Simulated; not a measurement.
In doubt: one-shot GW on d or f shells is unsure (in some of the runs), so the values of those runs are not to be relied on; a part-filled 4f shell, where there is one, can sit in one of many states (in some of the runs), so energies may not be the lowest and differences between runs may mislead.

Consider NaSrCeSbO6 (F-43m).

```xyz
10
Lattice="0.0000 4.2100 4.2100 4.2100 0.0000 4.2100 4.2100 4.2100 0.0000" Properties=species:S:1:pos:R:3 pbc="T T T"
Na    6.3150    6.3150    6.3150
Sr    2.1050    2.1050    2.1050
Ce    0.0000    0.0000    0.0000
Sb    4.2100    4.2100    4.2100
O     2.2104    4.2100    4.2100
O     6.2096    4.2100    4.2100
O     4.2100    4.2100    6.2096
O     4.2100    4.2100    2.2104
O     4.2100    2.2104    4.2100
O     4.2100    6.2096    4.2100
```

The cell and positions are those that the Materials Project relaxed with its own functionals (PBE, PBE+U or r2SCAN), kept fixed. Spin-orbit coupling is left out unless a run names it.

Gaps computed with an electronic-structure code without a self-energy: LDA 1.96 eV, PBEsol 1.99 eV, PBE 2.00 eV, PBE+SOC 1.94 eV and DDH-PBE0 4.33 eV.

Question: Estimate the G0W0@PBE gap with 4×4×4 mesh, 818 empty bands, screening to 180 eV, PAW set soft_1 files.

About 4.59 eV: on its mesh the run moves the gap from 2.00 eV by +2.60 eV. Among the scalar-relativistic levels given, DDH-PBE0 is nearest (−0.26 eV). Spin-orbit coupling is not in that value; its −0.06 eV at the PBE level would bring it to about 4.53 eV. Bands and cutoff are finite, so the gap is not at the basis limit. The miss can reach some tenths of an eV and take either sign; the mesh is an error of its own. Empty 4f levels lie among the conduction bands. Their place in the start is unsure; it enters the screening, and the edge itself where they lie low. The runs have no spin polarisation. For a closed low-spin shell that is the natural state; where a d or f shell is open it is a constraint, and the gap is then not the crystal's own. The compound holds f electrons or empty f levels, where one-shot G0W0 is unsure. The many-body steps are scalar-relativistic: spin-orbit coupling is not in them. The program marks a band-edge row as in doubt, so the gap is less sure than its digits.

Measured cost of this study's runs, whether or not they are used above (NaSrCeSbO6, 10 atoms, cutoff 420 eV), all on 1 × NVIDIA H100 80GB HBM3 (shared by up to 6 runs) with 2 threads of AMD EPYC 7R13 (Zen 3), shared host:

| run | level | k-mesh | empty bands | screening cutoff | frequencies | wall time |
| --- | --- | --- | --- | --- | --- | --- |
| SCF and bands | PBE | 6×6×6 | – | – | – | 13 s |
| G0W0 | PBE | 4×4×4 | 818 | 180 eV | contour deformation | 72 s |
| SCF and bands | PBE, spin-orbit | 6×6×6 | – | – | – | 6.4 s |
| SCF and bands | LDA | 6×6×6 | – | – | – | 9.5 s |
| SCF and bands | PBEsol | 6×6×6 | – | – | – | 14 s |
| SCF and bands | dielectric-dependent PBE0 | 4×4×4 | – | – | – | 68 s |

[Paths, hosts, dates, memory and timing lines, banners, echoed tables and standing remarks are left out of the program output.]

[Logs are printed without paths, hosts, clocks, repeated set-up lines and the standing remarks that a program may print on its own settings, such as how far it seeks lower states.]

[Runs of the session that timed out or met a known fault of the program may be left out.]

[Cells called generated may have been cut or substituted from an entry of the Crystallography Open Database or the Materials Project.]

[Hosts, paths, dates, database ids (printed as entryN), source tags and the programs' standing remarks are cut or masked in the printed files.]
